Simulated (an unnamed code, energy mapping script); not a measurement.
# EuAl2Ga2: J from the energies of magnetic orders, part 3 of 3

Aim: the exchange couplings of EuAl2Ga2 from the energies of a few collinear orders, and the ordering temperature that they give.

PBEsol with U = 7.2 eV on Eu f, ortho-atomic projectors, ortho-atomic projectors, high accuracy preset; plane waves, U on orthogonalised atomic orbitals unless named otherwise, collinear spin, no spin–orbit coupling.

So far. Step 9 (Run 7 (parallel; cell D, 15 atoms)): The run ends ferromagnetic. For each magnetic atom its energy differs from the parallel run of the first cell by 3.77 meV, an error that one common reference would have brought in. Step 10 (Uncompensated ++− start in cell D (15 atoms)): The run ends ferrimagnetic, 2.82 meV a magnetic atom above the parallel order of its cell (energies taken at zero occupation width, not the printed F).

## (11) Order 9: parallel, cell E of 15 atoms

The parallel order again, as the reference for this cell.

This run holds the same structure in another cell (c 9.553 → 8.699 Å, α 81.2 → 102.5°, β 71.6 → 110.3°, γ 61.1 → 90.0°).

The input, input.yaml:

```yaml
crystal:
  lattice:
    - [-4.272304148, -4.272304148, 0.0]
    - [2.136152074, -2.136152074, -5.480605518]
    - [6.408456222, -2.136152074, 5.480605518]
  atoms:
    - { symbol: Eu, position: [0.666666667, 0.333333333, 0.333333333], spin: 7.0 }
    - { symbol: Eu, position: [0.333333333, 0.666666667, 0.666666667], spin: 7.0 }
    - { symbol: Eu, position: [0.0, 0.0, 0.0], spin: 7.0 }
    - { symbol: Al, position: [0.416666667, 0.833333333, 0.333333333] }
    - { symbol: Al, position: [0.083333333, 0.166666667, 0.666666667] }
    - { symbol: Al, position: [0.75, 0.5, 0.0] }
    - { symbol: Al, position: [0.583333333, 0.166666667, 0.666666667] }
    - { symbol: Al, position: [0.25, 0.5, 0.0] }
    - { symbol: Al, position: [0.916666667, 0.833333333, 0.333333333] }
    - { symbol: Ga, position: [0.871373893, 0.514504427, 0.742747787] }
    - { symbol: Ga, position: [0.53804056, 0.84783776, 0.07608112] }
    - { symbol: Ga, position: [0.204707227, 0.181171093, 0.409414453] }
    - { symbol: Ga, position: [0.795292773, 0.818828907, 0.590585547] }
    - { symbol: Ga, position: [0.46195944, 0.15216224, 0.92391888] }
    - { symbol: Ga, position: [0.128626107, 0.485495573, 0.257252213] }
magnetization:
  spin_polarized: true
kpoints:
  mp_grid: { grid: [6, 5, 6] }
hamiltonian:
  xc: pbesol
  hubbard:
    sites:
      - { species: Eu, l: f, u_eff: 7.2 }
      - { site: 0, l: f, u_eff: 7.2, starting_ns: [{ spin: up, occupation_matrix: eu1_major }, { spin: down, occupation_matrix: eu1_minor }] }
      - { site: 1, l: f, u_eff: 7.2, starting_ns: [{ spin: up, occupation_matrix: eu1_major }, { spin: down, occupation_matrix: eu1_minor }] }
      - { site: 2, l: f, u_eff: 7.2, starting_ns: [{ spin: up, occupation_matrix: eu1_major }, { spin: down, occupation_matrix: eu1_minor }] }
    projectors: ortho-atomic
    occupation_matrices:
      eu1_major:
        matrix:
          - [0.993, 0.0, 0.0, 0.0, 0.0, 0.0, 0.0]
          - [0.0, 0.992, 0.0, 0.0, 0.0, 0.0, 0.0]
          - [0.0, 0.0, 0.992, 0.0, 0.0, 0.0, 0.0]
          - [0.0, 0.0, 0.0, 0.992, 0.0, 0.0, 0.0]
          - [0.0, 0.0, 0.0, 0.0, 0.988, 0.0, 0.0]
          - [0.0, 0.0, 0.0, 0.0, 0.0, 0.992, 0.0]
          - [0.0, 0.0, 0.0, 0.0, 0.0, 0.0, 0.992]
      eu1_minor:
        matrix:
          - [0.001, 0.0, 0.0, 0.0, 0.0, 0.0, 0.0]
          - [0.0, 0.001, 0.0, 0.0, 0.0, 0.0, 0.0]
          - [0.0, 0.0, 0.001, 0.0, 0.0, 0.0, 0.0]
          - [0.0, 0.0, 0.0, 0.001, 0.0, 0.0, 0.0]
          - [0.0, 0.0, 0.0, 0.0, 0.002, 0.0, 0.0]
          - [0.0, 0.0, 0.0, 0.0, 0.0, 0.001, 0.0]
          - [0.0, 0.0, 0.0, 0.0, 0.0, 0.0, 0.001]
scf:
  occupations: { method: fermi_dirac, width: 0.1 }
output:
  eigenvalues: true
accuracy: high
```

Launch:

```bash
$ dft run input.yaml --threads 4 --pin off --max-ram 8192MiB --backend cpu --events-out ev --progress --plain --runs-dir out
```

Numbers of over 12 decimals in the logs are rounded to 6 here.

What it wrote:

```text
[...]
Crystal: 15 atoms, lattice volume = 300.106 Å³
Basis set: ecut = 420 eV, 5883 PW (Γ)
Bands: 101, of which v1, the nominal top of the filled ones, is band 74 counted from 1 (73 counted from 0)
Symmetry: 12 space group operations
[...]
k-points: 55 of 180
[...]
Starting moments: Σ|m| = 21 μB on 3 of 15 sites
[...]
k-point 0 ↑: bands = [... 70 lower, 7.7116, 7.7116, 7.7237, 7.7312, 7.7751, 7.7758, 7.8742, 7.8742, ... 23 higher]
  k-point 1 ↑: bands = [... 70 lower, 7.7067, 7.7208, 7.7228, 7.7294, 7.7661, 7.8056, 7.8477, 7.9221, ... 23 higher]
  k-point 2 ↑: bands = [... 70 lower, 7.7228, 7.7302, 7.7496, 7.7553, 7.7562, 7.7721, 7.8799, 7.8990, ... 23 higher]
  k-point 54 ↓: bands = [... 70 lower, 12.1227, 12.2770, 12.3963, 12.7129, 12.7285, 13.3050, 13.7789, 13.8916, ... 23 higher]
Occupation matrices written to <dir>
[key lines of the parts left out:]
SCF converged after 18 iterations
Magnetization: 21.2963 μB (84.1481 up, 62.8519 down)
Free energy (F): -51605.259873 eV
Fermi energy:    10.188209 eV
```

It took 2 min on 4 threads of Arm Neoverse V2, shared host; peak memory 3.1 GiB; 7.7 min of CPU time.

The run ends ferromagnetic. For each magnetic atom its energy differs from the parallel run of the first cell by 6.50 meV, an error that one common reference would have brought in.

## (12) Run 10 (uncompensated ++−; cell E, 15 atoms)

This order reverses 2.67 of the 4 neighbours at 4.27 Å, 1.33 of the 4 neighbours at 6.04 Å and 4 of the 8 neighbours at 6.26 Å, counted for an average magnetic atom.

Changes to input.yaml since step 11:

```diff
@@ -8,3 +8,3 @@
     - { symbol: Eu, position: [0.333333333, 0.666666667, 0.666666667], spin: 7.0 }
-    - { symbol: Eu, position: [0.0, 0.0, 0.0], spin: 7.0 }
+    - { symbol: Eu, position: [0.0, 0.0, 0.0], spin: -7.0 }
     - { symbol: Al, position: [0.416666667, 0.833333333, 0.333333333] }
@@ -32,3 +32,3 @@
       - { site: 1, l: f, u_eff: 7.2, starting_ns: [{ spin: up, occupation_matrix: eu1_major }, { spin: down, occupation_matrix: eu1_minor }] }
-      - { site: 2, l: f, u_eff: 7.2, starting_ns: [{ spin: up, occupation_matrix: eu1_major }, { spin: down, occupation_matrix: eu1_minor }] }
+      - { site: 2, l: f, u_eff: 7.2, starting_ns: [{ spin: up, occupation_matrix: eu1_minor }, { spin: down, occupation_matrix: eu1_major }] }
     projectors: ortho-atomic
```

What it wrote:

```text
[...]
Crystal: 15 atoms, lattice volume = 300.106 Å³
Basis set: ecut = 420 eV, 5883 PW (Γ)
Bands: 101, of which v1, the nominal top of the filled ones, is band 74 counted from 1 (73 counted from 0)
Symmetry: 4 space group operations
[...]
k-points: 55 of 180
[...]
Starting moments: Σ|m| = 21 μB on 3 of 15 sites
[...]
k-point 1 ↑: bands = [... 70 lower, 7.8554, 8.0325, 8.0961, 8.4869, 8.7523, 9.5508, 10.0758, 10.2018, ... 23 higher]
  k-point 2 ↑: bands = [... 70 lower, 7.8727, 7.9333, 7.9583, 8.6880, 9.0919, 9.2140, 9.6810, 10.3765, ... 23 higher]
  k-point 54 ↓: bands = [... 70 lower, 10.4942, 10.5831, 10.9619, 11.4177, 11.6772, 11.7547, 11.9822, 11.9892, ... 23 higher]
Occupation matrices written to <dir>
[key lines of the parts left out:]
SCF converged after 18 iterations
Magnetization: 7.0998 μB (77.0499 up, 69.9501 down)
Free energy (F): -51605.254138 eV
Fermi energy:    10.190146 eV
```

Run time: 1.9 min. Hardware: 4 threads; peak memory 3.2 GiB.

The run ends ferrimagnetic, 2.06 meV a magnetic atom above the parallel order of its cell (energies taken at zero occupation width, not the printed F).

## (13) The fit

Each energy difference is a sum of couplings weighted by the pairs that the order reverses. A few near shells are fitted to the differences by least squares. Energies are those extrapolated to zero occupation width, not the free energies F.

Energies from the parallel order of the same cell:

| order | atoms | energy (meV a magnetic atom) | moments (μB) | moments kept as typed | opposed neighbours at 4.27, 6.04, 6.26 Å |
| --- | --- | --- | --- | --- | --- |
| parallel in cell A | 10 | 0.00 | 6.94 | yes | 0, 0, 0 |
| compensated +− in cell A | 10 | 0.58 | 6.94 | yes | 2, 4, 4 |
| parallel in cell B | 10 | 0.00 | 6.94 | yes | 0, 0, 0 |
| compensated +− in cell B | 10 | 2.28 | 6.94 | yes | 4, 0, 4 |
| parallel in cell C | 10 | 0.00 | 6.94 | yes | 0, 0, 0 |
| compensated +− in cell C | 10 | -0.87 | 6.94 | yes | 0, 0, 8 |
| parallel in cell D | 15 | 0.00 | 6.94 | yes | 0, 0, 0 |
| uncompensated ++− in cell D | 15 | 2.82 | 6.93 | yes | 2.67, 1.33, 2.67 |
| parallel in cell E | 15 | 0.00 | 6.94 | yes | 0, 0, 0 |
| uncompensated ++− in cell E | 15 | 2.06 | 6.94 | yes | 2.67, 1.33, 4 |

The Heisenberg fit (each pair counts twice, positive J is ferromagnetic):

```csv
pair,distance (Å),neighbours,J (meV)
Eu–Eu,4.27,4,0.343
Eu–Eu,6.04,4,-0.0410
Eu–Eu,6.26,8,-0.0576
Eu–Eu,8.54,4,0.207
```

Adding the shell at 8.70 Å gives 0.34, -0.043, -0.13, 0.19 and 0.038 meV, an exact solve that tests nothing.

The script's first fit left out a shell that the energies need; these couplings were computed anew from the same energies.

Limits of this fit: it misses the energies by up to 0.30 meV, so no temperature is drawn; the parallel runs differ by 21 meV between cells, so mesh or basis is not converged.

## (14) Against another level

The first set of orders, under PBE+U (6 eV), took 40 min of CPU time summed over its finished orders (seed run apart), these 37 min.

| quantity | this set | first set |
| --- | --- | --- |
| J at 4.27 Å, meV | 0.343 | 0.424 |
| J at 6.04 Å, meV | -0.0410 | -0.00852 |
| J at 6.26 Å, meV | -0.0576 | -0.0345 |
| J at 8.54 Å, meV | 0.207 | 0.238 |

The coupling that led in the first set goes from 0.424 to 0.343 meV.

## (15) Results

- lowest order tried: compensated +− in cell C
- largest fitted value, Eu–Eu at 4.27 Å: 0.343 meV

In words: Of the orders tried, EuAl2Ga2 prefers the order “compensated +− in cell C” under PBEsol+U (7.2 eV), with 0 of 4 neighbours at 4.27 Å, 0 of 4 neighbours at 6.04 Å and 8 of 8 neighbours at 6.26 Å opposed. The margin is only 0.87 meV a magnetic atom, within reach of the numerical errors of such runs. The coupling at 4.27 Å is 0.81 times that of the first set, at 0.94 times the CPU time. The largest fitted coupling is the Eu–Eu pair at 4.27 Å, ferromagnetic at 0.34 meV. The orders also reverse pairs at 8.70 and 9.55 Å, which are not fitted, so the fitted values hold their part too. With 5 differences for 4 couplings the fit misses by 0.30 meV at most, which is not small: farther shells, terms beyond the Heisenberg form or the mesh can cause that. Moments change by under 0.1 % against the parallel run of the same cell, so their size stays put. Every order is gapless on its mesh at this level. In a metal exchange reaches farther, and a short model of fixed moments is less apt. The fit is in doubt: the parallel runs differ by 21 meV between cells, so mesh or basis is not converged. The couplings are then rough, the small ones most of all.

[Logs and program files are shortened in this print: banners, set-up blocks, solver, clock and traceback lines can be left out without a mark of their own.]

[Logs are printed without paths, hosts, clocks, repeated set-up lines and the standing remarks that a program may print on its own settings, such as how far it seeks lower states.]

[Hosts, paths, dates, database ids (printed as entryN), source tags and the programs' standing remarks are cut or masked in the printed files.]

[Where a cell is said to come from a database of computed structures, the database is the Materials Project.]
